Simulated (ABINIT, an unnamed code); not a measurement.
Two runs on KH2N (P2_1/m).

```
K H N
1.0
     4.58600    0.00000    0.00000
     0.00000    3.90400    0.00000
    -0.62887    0.00000    6.19114
K H N
2 4 2
Cartesian
  0.8601 0.9760 1.8264
  3.0970 2.9280 4.3648
  0.7765 0.1562 5.4482
  3.1806 2.1082 0.7429
  3.1806 3.7478 0.7429
  0.7765 1.7958 5.4482
  0.8361 0.9760 4.8167
  3.1210 2.9280 1.3744
```

The cell and positions come from the Crystallography Open Database and are kept as given unless a step says otherwise.

The first (ABINIT, G0W0 on LDA, norm-conserving files, 4×4×2 mesh, 118 bands, screening to 141.5 eV, Godby-Needs plasmon pole) moved the gap on the mesh from 1.72 eV to 3.79 eV.

What gap does the second give (unnamed code, G0W0 on LDA, norm-conserving files, 4×4×2 mesh, 118 bands, screening to 141.5 eV, Godby-Needs plasmon pole)?

3.76 eV, that is −0.02 eV from the first. The unnamed code solves the quasiparticle equation, where the first program linearises it; linearised, the unnamed code gives 3.781 eV. The starting gaps are 1.719 eV and 1.719 eV, so the corrections differ by −0.021 eV. No run here separates the causes.

In the G0W0 run levels were corrected at 1 k point alone, so a gap called «on the mesh» is the least over those, and an edge elsewhere would be missed.

The 4×4×2 mesh is coarse for this cell (its supercell is 12 Å along the shortest edge). The RPA ε∞ on it, from the LDA start, is 2.37, 2.59 and 3.40; such meshes misread the long-range screening, most where the gap is narrow.

Wall times in the study that this comes from, which may hold more runs than are used here (LDA, KH2N, 8 atoms), on shared hosts:

| program | run | k-mesh | cutoff | bands | empty bands | screening cutoff | frequencies | hardware | wall time |
| --- | --- | --- | --- | --- | --- | --- | --- | --- | --- |
| unnamed code | G0W0 | 4×4×2 | 979.6 eV | – | 102 | 141.5 eV | plasmon pole | 4 threads of Arm Neoverse V2 | 33 s |

Each time is that of one step. Some steps read the files of earlier runs, which need not all be listed here.

[Paths, hosts, dates, memory and timing lines, banners, echoed tables and standing remarks are left out of the program output.]

[Logs are printed without paths, hosts, clocks, repeated set-up lines and the standing remarks that a program may print on its own settings, such as how far it seeks lower states.]

[Runs of the session that timed out or met a known fault of the program may be left out.]

[Hosts, paths, dates, database ids (printed as entryN), source tags and the programs' standing remarks are cut or masked in the printed files.]

[G0W0 gaps are taken among the corrected bands and points alone; a level outside them can change the order at an edge.]

[Where the unnamed code stands beside ABINIT at settings called matched, ABINIT's density can come from a denser mesh and the files from another edition; pairs whose starting gaps differed by over 0.03 eV were left out, so agreement reads better than it is.]
